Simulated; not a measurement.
## Optical spectrum of Si (model structure), level by level

Aim: to see which settings the spectrum of Si (model structure) depends on, and what each costs. The structure is a model built here, which may or may not match a known phase.

Calculated with an electronic-structure code; DFT, PBE, plane-wave PAW, default files, scalar-relativistic, independent-particle optical response without local fields.

## 1. Starting point

The cell holds 2 atoms: 2 Si. Cell: a = 3.474 Å, b = 3.474 Å, c = 23.951 Å, α = 90.0°, β = 90.0°, γ = 60.0°. All C replaced by Si in a single layer of C. Vacuum lies along c. The height across the vacuum is the one that the program set for its solve, not the one typed.

Structure file:

```cif
data_structure
_symmetry_space_group_name_H-M 'P 1'
_symmetry_Int_Tables_number 1
_cell_length_a 3.4740
_cell_length_b 3.4740
_cell_length_c 23.9515
_cell_angle_alpha 90.000
_cell_angle_beta 90.000
_cell_angle_gamma 60.000
_cell_volume 250.34
loop_
_atom_site_label
_atom_site_type_symbol
_atom_site_fract_x
_atom_site_fract_y
_atom_site_fract_z
_atom_site_occupancy
Si1 Si 0.00000 0.00000 0.33355 1
Si2 Si 0.33333 0.33333 0.33671 1
```

## 2. Relaxation

Spectra hang on bond lengths, so the cell is first brought to its minimum.

This step: DFT, PBE, plane-wave PAW, default files, scalar-relativistic, relaxation.

File input.yaml:

```yaml
crystal:
  lattice:
    - [3.47402859, 0.0, 0.0]
    - [1.73701429, 3.00859701, 0.0]
    - [0.0, 0.0, 16.05355218]
  atoms:
    - { symbol: Si, position: [0.0, 0.0, 0.49764077] }
    - { symbol: Si, position: [0.33333333, 0.33333333, 0.50235923] }
  periodic: [true, true, false]
kpoints:
  mp_grid: { grid: [9, 9, 1] }
scf:
  occupations: { method: fermi_dirac, width: 0.05 }
hamiltonian:
  xc: pbe
  pseudopotentials: { kind: paw }
output:
  forces: true
  stress: true
relax:
  f_tol: 0.02
  max_steps: 50
  cell: {}
```

On the command line:

```bash
> dft run input.yaml --threads 4 --pin off --max-ram 8192MiB --backend cpu --events-out ev --progress --plain --runs-dir out
```

Numbers of over 12 decimals in the logs are rounded to 6 here.

Output:

```text
[...]
F+E_penalty+E_count = -1270.33722337 eV   max|allowed force component| = 3.163e-6 eV/Å   (the final SCF, on the basis selected at the relaxed cell)
  cell:  # Å, volume = 310.3894 Å³
    - [3.868315, 3.214384333510676e-9, 0]
    - [1.934157, 3.350059, 0]
    - [0, 0, 23.951496]
  atoms:
    - { symbol: Si, position: [5.898059818321144e-17, 3.9625125336463023e-17, 0.325674] }
    - { symbol: Si, position: [0.333333, 0.333333, 0.344579] }
[key lines of the parts left out:]
SCF converged after 5 iterations
Free energy (F): -1270.337223 eV
Fermi energy:    -4.597742 eV
P = ½ c Tr σ = 0.0020 N/m
```

Elapsed: 4.1 s, on 4 threads of Intel Xeon Platinum 8488C (Sapphire Rapids), shared host; peak memory 0.55 GiB.

With the open boundary the program solves in a cell lengthened to 24.0 Å along the normal; volumes below are of that cell.

Step by step:

```csv
step,energy less that of the first step (eV),largest force component (eV/Å),volume (Å³)
1,0.0000,0.4622,250.34
2,-1.1584,0.3491,275.34
3,-1.6367,0.2543,299.92
4,-1.7036,0.1592,309.67
5,-1.7074,0.0679,308.70
6,-1.7091,0.0018,310.04
7*,-1.7151,0.0019,310.04
8,-1.7151,0.0000,310.39
9*,-1.7151,0.0000,310.39
```

Relaxation steps marked * repeat the geometry before them on a plane-wave basis chosen anew for their cell, so energy and pressure can jump there.

The run keeps the 12 symmetry operations that it works with, so distortions that break them were not tested.

| cell as run | before | after | change |
| --- | --- | --- | --- |
| a (Å) | 3.474 | 3.868 | +11.3 % |
| b (Å) | 3.474 | 3.868 | +11.3 % |

The atoms that moved most (Å, along periodic axes as changes of fractional coordinates times the final cell, across vacuum about the mean position):

```
atom     dx     dy      dz  length
 Si1  0.000  0.000  -0.189   0.189
 Si2  0.000  0.000   0.189   0.189
```

Final coordinates:

```cif
data_structure
_symmetry_space_group_name_H-M 'P 1'
_symmetry_Int_Tables_number 1
_cell_length_a 3.8683
_cell_length_b 3.8683
_cell_length_c 23.9515
_cell_angle_alpha 90.000
_cell_angle_beta 90.000
_cell_angle_gamma 60.000
_cell_volume 310.39
loop_
_atom_site_label
_atom_site_type_symbol
_atom_site_fract_x
_atom_site_fract_y
_atom_site_fract_z
_atom_site_occupancy
Si1 Si 0.00000 0.00000 0.32567 1
Si2 Si 0.33333 0.33333 0.34458 1
```

## 3. Spectrum

The spectrum is a sum over vertical transitions between filled and empty bands at the fixed density, so many empty bands are needed.

This step: DFT, PBE, plane-wave PAW, default files, scalar-relativistic, independent-particle optical response without local fields.

File input.yaml:

```yaml
crystal:
  lattice:
    - [3.8683149093, 3.2e-09, 0.0]
    - [1.9341574519, 3.3500589829, 0.0]
    - [0.0, 0.0, 15.45]
  atoms:
    - { symbol: Si, position: [0.0, 0.0, 0.4853466039] }
    - { symbol: Si, position: [0.3333333333, 0.3333333333, 0.5146533961] }
kpoints:
  mp_grid: { grid: [11, 11, 1] }
scf:
  occupations: { method: fermi_dirac, width: 0.05 }
hamiltonian:
  xc: pbe
  pseudopotentials: { kind: paw }
output:
  optics:
    e_range: [0, 20]
    de: 0.05
    sigma: 0.15
    drude_damping: 0.05
    nscf_kmesh: { grid: [18, 18, 1] }
    bands: { spectra_wanted_up_to: 20 }
```

Output:

```text
[...]
Crystal: 2 atoms, lattice volume = 200.218 Å³
Basis set: ecut = 420 eV, 3939 PW (Γ)
Bands: 8, of which v1, the nominal top of the filled ones, is band 4 counted from 1 (3 counted from 0)
[...]
k-points: 16 of 121
[...]
SCF 1 converged in 8 iterations: F = -1270.341546 eV  dr2 = 1.32e-12
[...]
SCF converged after 8 iterations
Free energy (F): -1270.341546 eV
[...]
Fermi energy:    -2.385317 eV
[...]
(head of the table of spectra)
# intraband_term = drude
# n_periodic_directions = 2
# eps1_interband_at_0(xx yy zz xy xz yz) = 22.936269 22.936269 1.976462 0.000000 0.000000 -0.000000
# eps1_interband_at_0_completed(xx yy zz) = 22.937740 22.937740 1.978139
# k_sum = mesh_cells
# eps2_relative_error = 0.0004
# drude_weight_relative_error = 0.0013
# eps1_interband_at_0_relative_error = 0.0037
# f_sum_interband_n_eff(xx yy zz) = 7.145205 7.145205 7.022679
# f_sum_interband_n_eff_momentum_only(xx yy zz) = 8.649926 8.649926 8.794303
# fermi_ev = -2.376763
# fermi_mp_grid = 18 18 1
# fermi_mp_shift = 0 0 0
# occupation_method = fermi_dirac
# smearing_width_ev = 5e-2
# drude_damping_ev = 5e-2
# drude_plasma_energy_squared_ev2(xx yy zz xy xz yz) = 0.259526 0.259526 0.000000 -0.000000 0.000000 0.000000
# drude_plasma_energy_ev(xx yy zz) = 0.509437 0.509437 0.000000
# f_sum_intraband_n_eff(xx yy zz) = 0.037685 0.037685 0.000000
# f_sum_n_eff(xx yy zz) = 7.182890 7.182890 7.022679 of n_electrons = 8.000000
```

Run time: 17 s. Hardware: 4 threads; peak memory 1.1 GiB.

Numbers from this step:

| Quantity | Value |
| --- | --- |
| strongest absorbance peak | 3.850 eV |
| peak absorbance | 25.93 % |
| bands summed | 70 |
| spectra valid up to | 26.69 eV |
| program's estimate of the k-sum error in Im epsilon | 0.04 % |
| electrons in the f-sum | 7.183 |

The absorbance of the free sheet, E ∥ x or y has structure finer than the step of the table below, so its rows give means over 1 eV, whole bins alone (the curve runs from 0.3 to 20 eV). Peaks (eV: height): 1.6: 8.87, 3.9: 25.9.

Absorbance of the free sheet, E ∥ x or y against photon energy; means over each step:

photon energy (eV), absorbance of the free sheet, E ∥ x or y (%) and a bar:
```
        1        3.9 ######
        2        4.6 ########
        3        2.2 ####
        4       17.5 ##############################
        5        8.5 ##############
        6        4.6 ########
        7        2.7 ####
        8        1.7 ###
        9        1.2 ##
       10        1.0 #
       11        0.7 #
       12        0.7 #
       13        0.6 #
       14        0.4 
       15        0.4 
       16        0.3 
       17        0.3 
       18        0.2 
       19        0.2
```

## 4. Functional r2SCAN

r2SCAN is a meta-GGA; through the kinetic-energy density it tends to open gaps somewhat over a GGA.

This step: DFT, r2SCAN, plane-wave PAW, default files, scalar-relativistic, independent-particle optical response without local fields.

input.yaml: that of step 3 with these lines changed.

```diff
@@ -13,3 +13,3 @@
 hamiltonian:
-  xc: pbe
+  xc: r2scan
   pseudopotentials: { kind: paw }
```

Output:

```text
[...]
Crystal: 2 atoms, lattice volume = 200.218 Å³
Basis set: ecut = 500 eV, 5055 PW (Γ), exchange–correlation on 120×120×480 points (64 copies of the dense FFT grid, shifted against one another)
Bands: 8, of which v1, the nominal top of the filled ones, is band 4 counted from 1 (3 counted from 0)
[...]
k-points: 16 of 121
[...]
SCF 1 converged in 7 iterations: F = -1276.709173 eV  dr2 = 6.97e-12
[...]
SCF converged after 7 iterations
Free energy (F): -1276.709173 eV
[...]
Fermi energy:    -2.476791 eV
[...]
(head of the table of spectra)
# intraband_term = drude
# n_periodic_directions = 2
[...]
# eps1_interband_at_0_completed(xx yy zz) = 22.566083 22.566083 1.913279
# k_sum = mesh_cells
# eps2_relative_error = 0.0004
# drude_weight_relative_error = 0.0013
# eps1_interband_at_0_relative_error = 0.0037
# f_sum_interband_n_eff(xx yy zz) = 7.590945 7.590945 7.478576
# f_sum_interband_n_eff_momentum_only(xx yy zz) = 8.117990 8.117990 8.258456
# fermi_ev = -2.467895
# fermi_mp_grid = 18 18 1
# fermi_mp_shift = 0 0 0
# occupation_method = fermi_dirac
# smearing_width_ev = 5e-2
# drude_damping_ev = 5e-2
[...]
# drude_plasma_energy_ev(xx yy zz) = 0.509208 0.509208 0.000000
# f_sum_intraband_n_eff(xx yy zz) = 0.037651 0.037651 0.000000
# f_sum_n_eff(xx yy zz) = 7.628597 7.628597 7.478576 of n_electrons = 8.000000
```

Run time: 32 s. Hardware: 4 threads; peak memory 1.6 GiB.

Read-outs, printed or worked out from the files:

```
strongest absorbance peak : 4.247 eV
peak absorbance           : 26.57 %
spectra valid up to       : 28.36 eV
electrons in the f-sum    : 7.629
```

The absorbance of the free sheet has structure finer than the step of the table below, so its rows give means over 0.5 eV, whole bins alone (the curve runs from 0.3 to 20 eV). Peaks (eV: height): base run 1.65: 8.87, 3.85: 25.9; functional r2SCAN 1.75: 9.02, 4.25: 26.6.

The runs together. The absorbance of the free sheet by photon energy; means over each step:

| photon energy (eV) | base run (%) | functional r2SCAN (%) |
| --- | --- | --- |
| 1.0 | 3.52 | 3.27 |
| 1.5 | 7.04 | 6.11 |
| 2.0 | 4.09 | 5.76 |
| 2.5 | 1.57 | 1.98 |
| 3.0 | 1.56 | 1.05 |
| 3.5 | 9.39 | 1.36 |
| 4.0 | 20.9 | 14.0 |
| 4.5 | 12.6 | 19.8 |
| 5.0 | 8.23 | 11.7 |
| 5.5 | 5.79 | 7.93 |
| 6.0 | 4.44 | 5.75 |
| 6.5 | 3.84 | 4.53 |
| 7.0 | 2.59 | 3.97 |
| 7.5 | 2.10 | 2.72 |
| 8.0 | 1.70 | 2.23 |
| 8.5 | 1.41 | 1.83 |
| 9.0 | 1.12 | 1.51 |
| 9.5 | 1.09 | 1.25 |
| 10.0 | 1.04 | 1.18 |
| 10.5 | 0.847 | 1.12 |
| 11.0 | 0.708 | 0.950 |
| 11.5 | 0.813 | 0.772 |
| 12.0 | 0.738 | 0.794 |
| 12.5 | 0.624 | 0.864 |
| 13.0 | 0.580 | 0.714 |
| 13.5 | 0.511 | 0.652 |
| 14.0 | 0.444 | 0.630 |
| 14.5 | 0.380 | 0.498 |
| 15.0 | 0.396 | 0.450 |
| 15.5 | 0.406 | 0.409 |
| 16.0 | 0.308 | 0.428 |
| 16.5 | 0.276 | 0.408 |
| 17.0 | 0.234 | 0.320 |
| 17.5 | 0.230 | 0.309 |
| 18.0 | 0.193 | 0.263 |
| 18.5 | 0.191 | 0.234 |
| 19.0 | 0.174 | 0.209 |
| 19.5 | 0.164 | 0.201 |

The strongest peak goes from 3.85 to 4.25 eV, at 1.9 times the base run's time.

## 5. Another setting tried

In this try the input is made faulty on purpose, to show what that does.

This step: DFT, PBE, plane-wave PAW, default files, scalar-relativistic, independent-particle optical response without local fields.

input.yaml: that of step 4 with these lines changed.

```diff
@@ -11,5 +11,6 @@
 scf:
-  occupations: { method: fermi_dirac, width: 0.05 }
+  occupations: { method: fixed }
+  max_iter: 80
 hamiltonian:
-  xc: r2scan
+  xc: pbe
   pseudopotentials: { kind: paw }
```

Output:

```text
Engine: dft, x86_64-unknown-linux-gnu
Pseudopotentials: kind: paw
Pseudopotential: Si, paw, valence charge 4, recommended cutoff 420 eV (normal), Si.paw
Functional definition: PBE
  parameter kappa = 0.804
  parameter beta = 0.066725
  exchange = pbe_x(kappa = kappa, mu = beta*pi^2/3)
  correlation = pbe_c(beta = beta)
Crystal: 2 atoms, lattice volume = 200.218 Å³
Basis set: ecut = 420 eV, 3939 PW (Γ)
Bands: 8, of which v1, the nominal top of the filled ones, is band 4 counted from 1 (3 counted from 0)
Symmetry: 12 space group operations
Space group: P-3m1 (ITA 164), of the structure as read, at distance tolerance 5.9e-5 Å
k-points: 16 of 121
Non-local potential: Si, projectors of the file, l = 0: 2, l = 1: 2, l = 2: 2
PAW form: soft (Blöchl's): semilocal exchange-correlation on the pseudo side does not see the compensation charge
PAW one-centre angular grid: Si, 110 points (default); XC on 64 Gauss nodes
Initial density: superposition of atomic densities (neutral atoms: chi_scale 0, normalization atom), corrected by the library's trained network
Initial wavefunctions: pseudopotential atomic-orbital guess
Functional: x = pbe(κ = 0.804, μ = 0.219515), c = pbe(β = 0.066725)
SCF iter   1: F=—  HF=-1270.336619 eV  |F-HF|=—  |Δ(HF+E_count)|=         —  Δρ=7.71e-4  dr2=1.74e-3  ethr=1.77e-3  ⟨swp⟩=5.6  Hψ=1029  notcnv=0  defer=29
preconditioner: auto → none  [insulator: Δε(μ)=0.611 eV  Ē_g=8.397 eV  n_scr=6 (ndim 8)  ℏωp=7.4 eV  f_vac=0.670  ε∞_Penn≈1.8]
SCF iter   2: F=—  HF=-1270.340695 eV  |F-HF|=—  |Δ(HF+E_count)|=   4.08e-3  Δρ=3.75e-4  dr2=3.78e-4  ethr=2.17e-5  ⟨swp⟩=2.9  Hψ=351  notcnv=0  defer=32
SCF iter   3: F=—  HF=-1270.341503 eV  |F-HF|=—  |Δ(HF+E_count)|=   8.09e-4  Δρ=8.08e-5  dr2=1.54e-5  ethr=4.72e-6  ⟨swp⟩=2.8  Hψ=227  notcnv=0  defer=32
SCF iter   4: F=—  HF=-1270.341504 eV  |F-HF|=—  |Δ(HF+E_count)|=   6.54e-7  Δρ=2.61e-5  dr2=1.23e-6  ethr=1.93e-7  ⟨swp⟩=2.2  Hψ=176  notcnv=0  defer=29
SCF iter   5: F=—  HF=-1270.341524 eV  |F-HF|=—  |Δ(HF+E_count)|=   1.96e-5  Δρ=1.49e-6  dr2=4.46e-9  ethr=1.54e-8  ⟨swp⟩=2.6  Hψ=192  notcnv=0  defer=25
SCF iter   6: F=—  HF=-1270.341524 eV  |F-HF|=—  |Δ(HF+E_count)|=   1.04e-8  Δρ=4.00e-7  dr2=3.91e-10  ethr=5.57e-11  ⟨swp⟩=2.4  Hψ=198  notcnv=0  defer=25
SCF iter   7: F=-1270.341524 eV  HF=-1270.341524 eV  |F-HF|=7.28e-12  |Δ(HF+E_count)|=  2.74e-10  Δρ=5.27e-8  dr2=7.72e-12  ethr=1.00e-12  ⟨swp⟩=7.1  Hψ=1002  notcnv=0
SCF 1 converged in 7 iterations: F = -1270.341524 eV  dr2 = 7.72e-12
[...]
NSCF: frozen V_eff on 37 k-points
WARN: output.optics: the band pass at 67 bands failed: optics analysis refused: output.optics: at fractional k = (0.333333, -0.333333, 0.000000) (k-point 36, solve channel 0) the direct gap between bands 3 and 4 (all counted from 0) is 5.596e-14 eV. It must reach both output.optics.direct_gap_floor, 1.000e-3 eV, and the eigensolver's uncertainty on these two levels, 6.630e-7 eV. The gap is under the eigensolver's unc [...]
NSCF: frozen V_eff on 37 k-points
WARN: output.optics: not made: optics analysis refused: output.optics: at fractional k = (0.333333, -0.333333, 0.000000) (k-point 36, solve channel 0) the direct gap between bands 3 and 4 (all counted from 0) is 8.438e-15 eV. It must reach both output.optics.direct_gap_floor, 1.000e-3 eV, and the eigensolver's uncertainty on these two levels, 8.158e-7 eV. The gap is under the eigensolver's uncertainty, and their sum  [...]
SCF converged after 7 iterations
Free energy (F): -1270.341524 eV
Harris-Foulkes:  -1270.341524 eV  (|F-HF|=7.28e-12)
Internal energy: -1270.341524 eV  (E = F + TS)
E sigma→0 (E₀):  -1270.341524 eV
Fermi energy:    -2.690992 eV
--- Per-component energies (eV) ---
  E_band       = -58.533508
  E_kinetic    = 77.645241
  E_local      = -889.443158  (includes V_loc(G=0)·N_el)
  E_nonlocal   = 52.292987
  E_hartree    = 398.244260
  E_xc         = -108.473843
  E_vxc        = -90.803414  (∫ρ·V_xc dr)
  E_paw        = -1025.328683  (= ΣΔE_a)
  E_vpaw       = -4.713761  (= ΣTr[D̂ρ^β])
  E_aug_tail   = 0.000013  (compensation charges beyond the density's cutoff)
  E_ewald      = 224.721660
  E_smearing   = -0.000000  (= −TS)
  E_closure    = 0.000000  (closes the sum)
  Σ components = -1270.341524   (vs F -1270.341524, Δ=0.00e0)
--- Band table (eV; the first three rows and the last of 16) ---
  k-point 0: bands = ["-13.4602", "-5.5375", "-3.6362", "-3.6362", "-0.5128", "0.1992", "0.5982", "0.5982"]
  k-point 1: bands = ["-13.3639", "-5.4745", "-4.3344", "-3.8047", "-0.0849", "0.2634", "0.7273", "0.9521"]
  k-point 2: bands = ["-13.0777", "-5.8668", "-5.0175", "-4.1760", "-0.3480", "0.3905", "1.8712", "1.9408"]
  k-point 15: bands = ["-10.5495", "-9.8940", "-6.7427", "-2.6910", "-2.0795", "1.7364", "2.4048", "3.9408"]
Error: optics analysis refused: output.optics: at fractional k = (0.333333, -0.333333, 0.000000) (k-point 36, solve channel 0) the direct gap between bands 3 and 4 (all counted from 0) is 8.438e-15 eV. It must reach both output.optics.direct_gap_floor, 1.000e-3 eV, and the eigensolver's uncertainty on these two levels, 8.158e-7 eV. The gap is under the eigensolver's uncertainty, and their sum is under the floor. If t [...]
```

It took 3.6 s on 4 threads; peak memory 0.6 GiB.

Reading the cycles: dr2 is the Hartree energy of the density residual (eV), the measure of convergence; HF is the Harris–Foulkes estimate of the energy, which meets the free energy F at convergence.

The run stopped after its SCF cycle had converged; no result of it is taken.

The program's message: “Error: optics analysis refused: output.optics: at fractional k = (0.333333, -0.333333, 0.000000) (k-point 36, solve channel 0) the direct gap between bands 3 and 4 (all counted from 0) is 8.438e-15 eV …”

The fault put into the input: fixed occupations whatever the gap (scf.occupations = {"method": "fixed"}).

The base run's input doesn't have this fault.

## 6. Settings drawn wide

A setting or two is moved away from the usual value to see whether the spectrum cares.

input.yaml: that of step 5 with these lines changed.

```diff
@@ -9,6 +9,6 @@
 kpoints:
-  mp_grid: { grid: [11, 11, 1] }
+  mp_grid: { grid: [16, 16, 1] }
 scf:
-  occupations: { method: fixed }
-  max_iter: 80
+  occupations: { method: fermi_dirac, width: 0.05 }
+  n_extra_bands: 16
 hamiltonian:
```

Output:

```text
[...]
Crystal: 2 atoms, lattice volume = 200.218 Å³
Basis set: ecut = 420 eV, 3939 PW (Γ)
Bands: 20, of which v1, the nominal top of the filled ones, is band 4 counted from 1 (3 counted from 0)
[...]
k-points: 30 of 256
[...]
SCF 1 converged in 9 iterations: F = -1270.341934 eV  dr2 = 1.47e-12
[...]
SCF converged after 9 iterations
Free energy (F): -1270.341934 eV
[...]
Fermi energy:    -2.379025 eV
[...]
(head of the table of spectra)
# intraband_term = drude
# n_periodic_directions = 2
[...]
# eps1_interband_at_0_completed(xx yy zz) = 22.937716 22.937716 1.978116
# k_sum = mesh_cells
# eps2_relative_error = 0.0004
# drude_weight_relative_error = 0.0013
# eps1_interband_at_0_relative_error = 0.0037
# f_sum_interband_n_eff(xx yy zz) = 7.145198 7.145198 7.022667
# f_sum_interband_n_eff_momentum_only(xx yy zz) = 8.649932 8.649932 8.794307
# fermi_ev = -2.376959
# fermi_mp_grid = 18 18 1
# fermi_mp_shift = 0 0 0
# occupation_method = fermi_dirac
# smearing_width_ev = 5e-2
# drude_damping_ev = 5e-2
[...]
# drude_plasma_energy_ev(xx yy zz) = 0.509437 0.509437 0.000000
# f_sum_intraband_n_eff(xx yy zz) = 0.037685 0.037685 0.000000
# f_sum_n_eff(xx yy zz) = 7.182883 7.182883 7.022667 of n_electrons = 8.000000
```

It took 17 s on 4 threads; peak memory 1.1 GiB.

Numbers from this step:

| Property | Result |
| --- | --- |
| strongest absorbance peak | 3.850 eV |
| peak absorbance | 25.93 % |
| spectra valid up to | 26.69 eV |
| electrons in the f-sum | 7.183 |

The absorbance of the free sheet has structure finer than the step of the table below, so its rows give means over 1 eV, whole bins alone (the curve runs from 0.3 to 20 eV). Peaks (eV: height): base run 1.6: 8.87, 3.9: 25.9; settings drawn wide 1.6: 8.87, 3.9: 25.9.

The runs together. Table of absorbance of the free sheet by photon energy; means over each step:

```csv
photon energy (eV),base run (%),settings drawn wide (%)
1,3.87,3.87
2,4.59,4.59
3,2.23,2.23
4,17.5,17.5
5,8.45,8.45
6,4.62,4.62
7,2.71,2.71
8,1.73,1.73
9,1.16,1.16
10,1.03,1.03
11,0.744,0.744
12,0.736,0.736
13,0.588,0.588
14,0.433,0.433
15,0.397,0.397
16,0.318,0.318
17,0.251,0.251
18,0.197,0.197
19,0.174,0.174
```

The strongest peak stays at 3.85 eV, at about the same cost.

(Part 1 of 2 ends here.)

[Logs are printed without paths, hosts, clocks, repeated set-up lines and the standing remarks that a program may print on its own settings, such as how far it seeks lower states.]

[Hosts, paths, dates, database ids (printed as entryN), source tags and the programs' standing remarks are cut or masked in the printed files.]
